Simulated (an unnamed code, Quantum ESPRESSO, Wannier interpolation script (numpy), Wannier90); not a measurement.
# Hf: intrinsic spin Hall effect, part 3 of 3

Aim: the intrinsic spin Hall conductivity of Hf and its change with filling.

Quantum ESPRESSO and Wannier90; PBEsol, plane waves, spinors with spin–orbit coupling; Wannier interpolation.

So far. Step 8 (Sums over the zone): The model follows the run's bands within 1.5 eV of the Fermi energy to 28 meV r.m.s. and 105 meV at worst, inside the 50 and 400 meV that were set as limits. Step 8 (Sums over the zone): On the meshes from coarse to fine the spin Hall component z:xy at 300 K reads -396, -394 and -396 (hbar/e) S/cm. The last step changes it by under 1 %, so at the Fermi energy the sum has settled for this model.

## Step 9: Spin Hall conductivity by postw90

Level of this step: PBEsol plane-wave DFT on spinors with spin-orbit coupling, PseudoDojo norm-conserving fully relativistic potentials; Wannier interpolation, rigid bands, intrinsic parts (Wannier90).

postw90 gives one component by its own formula, as a check of size and sign.

File w.win:

```
(the same file with)
berry = true
berry_task = shc
shc_method = qiao
berry_kmesh = 15 15 9
shc_alpha = 3
shc_beta = 1
shc_gamma = 2
kubo_adpt_smr = false
kubo_smr_fixed_en_width = 0.1
fermi_energy_min = 13.4540
fermi_energy_max = 15.4540
fermi_energy_step = 0.1
```

Launch:

```bash
OMP_NUM_THREADS=1 mpirun -n 2 postw90.x w > shc.out
```

What it wrote:

```text
[excerpt: banners, tables of k-points and intermediate centres left out]
                                    SYSTEM
                                    ------
                              Lattice Vectors (Ang)
                    a_1     3.196700   0.000000   0.000000
                    a_2    -1.598350   2.768423   0.000000
                    a_3     0.000000   0.000000   5.057800
                   Unit Cell Volume:      44.76062  (Ang^3)
                        Reciprocal-Space Vectors (Ang^-1)
                    b_1     1.965522   1.134795  -0.000000
                    b_2     0.000000   2.269590   0.000000
                    b_3     0.000000  -0.000000   1.242276
 *----------------------------------------------------------------------------*
 |   Site       Fractional Coordinate          Cartesian Coordinate (Ang)     |
 +----------------------------------------------------------------------------+
 | hf   1   0.33333   0.66667   0.25000   |   -0.00000   1.84562   1.26445    |
 | hf   2   0.66667   0.33333   0.75000   |    1.59835   0.92281   3.79335    |
 *----------------------------------------------------------------------------*
 *-------------------------------- POSTW90 -----------------------------------*
 |  Number of Wannier Functions               :                36             |
 |  Number of electrons per state             :                 1             |
 |  Scissor shift applied to conduction bands :             0.000             |
 |  Number of valence bands                   :       not defined             |
 |  Fermi energy     :      21 steps from   13.454 to   15.454 eV             |
 |  Output verbosity (1=low, 5=high)          :                 1             |
 |  Timing Level (1=low, 5=high)              :                 1             |
[... cut ...]
 +----------------------------------------------------------------------------+
 | Completeness relation is fully satisfied [Eq. (B1), PRB 56, 12847 (1997)]  |
 +----------------------------------------------------------------------------+
 |                  b_k Vectors (Ang^-1) and Weights (Ang^2)                  |
 |                  ----------------------------------------                  |
 |            No.         b_k(x)      b_k(y)      b_k(z)        w_b           |
 |            ---        --------------------------------     --------        |
 +----------------------------------------------------------------------------+
 |                           b_k Directions (Ang^-1)                          |
 |                           -----------------------                          |
 |            No.           x           y           z                         |
 |            ---        --------------------------------                     |
 +----------------------------------------------------------------------------+
 Reading restart information from file w.chk :
 written on   at 20:42:09 ... done
 Reading overlaps from w.mmn in get_AA_R
 Reading spin matrices from w.spn in get_SS_R : Created
 Reading spin matrices from w.spn in get_SHC_R : Created
 Reading overlaps from w.mmn in get_SHC_R
 Properties calculated in module  b e r r y
   * Spin Hall Conductivity
     Qiao's SHC (Phys.Rev.B 98.214402)
     Fermi energy scan
 Calculation started
   k-points       wall      diff
 Interpolation grid: 15 15 9
 Using fixed smearing
       fixed smearing width    0.100 eV
 Output data files related to Spin Hall conductivity:
   * w-shc-fermiscan.dat
 All done: postw90 exiting
```

T = 0 K, mesh [15, 15, 9]. Table of spin Hall conductivity, y:zx by shift of the Fermi energy, zero at the Fermi energy typed for the model:

```
shift of the Fermi energy (eV)  spin Hall conductivity, y:zx ((hbar/e) S/cm)
                        -1.000                                           220
                        -0.900                                           194
                        -0.800                                           152
                        -0.700                                           130
                        -0.600                                           236
                        -0.500                                           543
                        -0.400                                           539
                        -0.300                                           312
                        -0.200                                           108
                        -0.100                                           103
                         0.000                                           114
                         0.100                                           135
                         0.200                                           377
                         0.300                                           171
                         0.400                                           153
                         0.500                                          18.2
                         0.600                                          -164
                         0.700                                          -358
                         0.800                                          -427
                         0.900                                          -535
                         1.000                                          -867
```

The scan is centred on the Fermi energy typed for the model. At zero temperature and on this coarse mesh it is a rough check: at zero shift it gives 114, and the dense sum at 300 K gave 131 for this component. The two also damp close pairs of states differently (0.1 and 0.02 eV), which matters where spin–orbit splittings are that small.

## Step 10: A check by hand

The volume an atom is 22.38 Å³, and its cube root, d = 2.82 Å, serves as a length scale. One conductance quantum over that length gives (e²/h)/d = 3.874×10⁻⁵ S / 2.82×10⁻⁸ cm = 1374 S/cm. The computed -396 (ħ/e) × S/cm is -0.29 of that. For a sample with a resistivity of 50 μΩ cm (σ = 2×10⁴ S/cm, a value assumed for the example) the spin Hall angle, θ = (2e/ħ) σ_s/σ, would be 2 × -396/20000 = -4.0 %; authors who leave out the factor 2 quote half of that.

## Step 11: What came out

```
spin Hall conductivity z:xy (spin:current,field) at 300 K : -396 (hbar/e) S/cm
Wannier functions                                         : 36, miss along the path 28 meV r.m.s. near the Fermi energy
```

The spin Hall conductivity z:xy is -396 (hbar/e) S/cm. Within ±1.0 eV this spin Hall component is largest in size, about -1083, with the Fermi energy shifted by 0.95 eV, and it changes sign in that range; away from zero shift the mesh wasn't checked. Along the transition series the intrinsic spin Hall conductivity tends to be negative up to about seven s and d electrons an atom and positive beyond, following the sign of L·S. This crystal has 4, and its sign follows the trend. Only the intrinsic part is computed; wherever there are carriers, scattering adds side-jump and skew parts of either sign.

[Logs and program files are shortened in this print: banners, set-up blocks, solver, clock and traceback lines can be left out without a mark of their own.]

[Logs are printed without paths, hosts, clocks, repeated set-up lines and the standing remarks that a program may print on its own settings, such as how far it seeks lower states.]

[Hosts, paths, dates, database ids (printed as entryN), source tags and the programs' standing remarks are cut or masked in the printed files.]

[Where a cell is said to come from a database of computed structures, the database is the Materials Project.]

[Lattice constants of own cells that a recipe calls measured were typed without a cited source.]

[This study's Quantum ESPRESSO runs used version 7.5.]
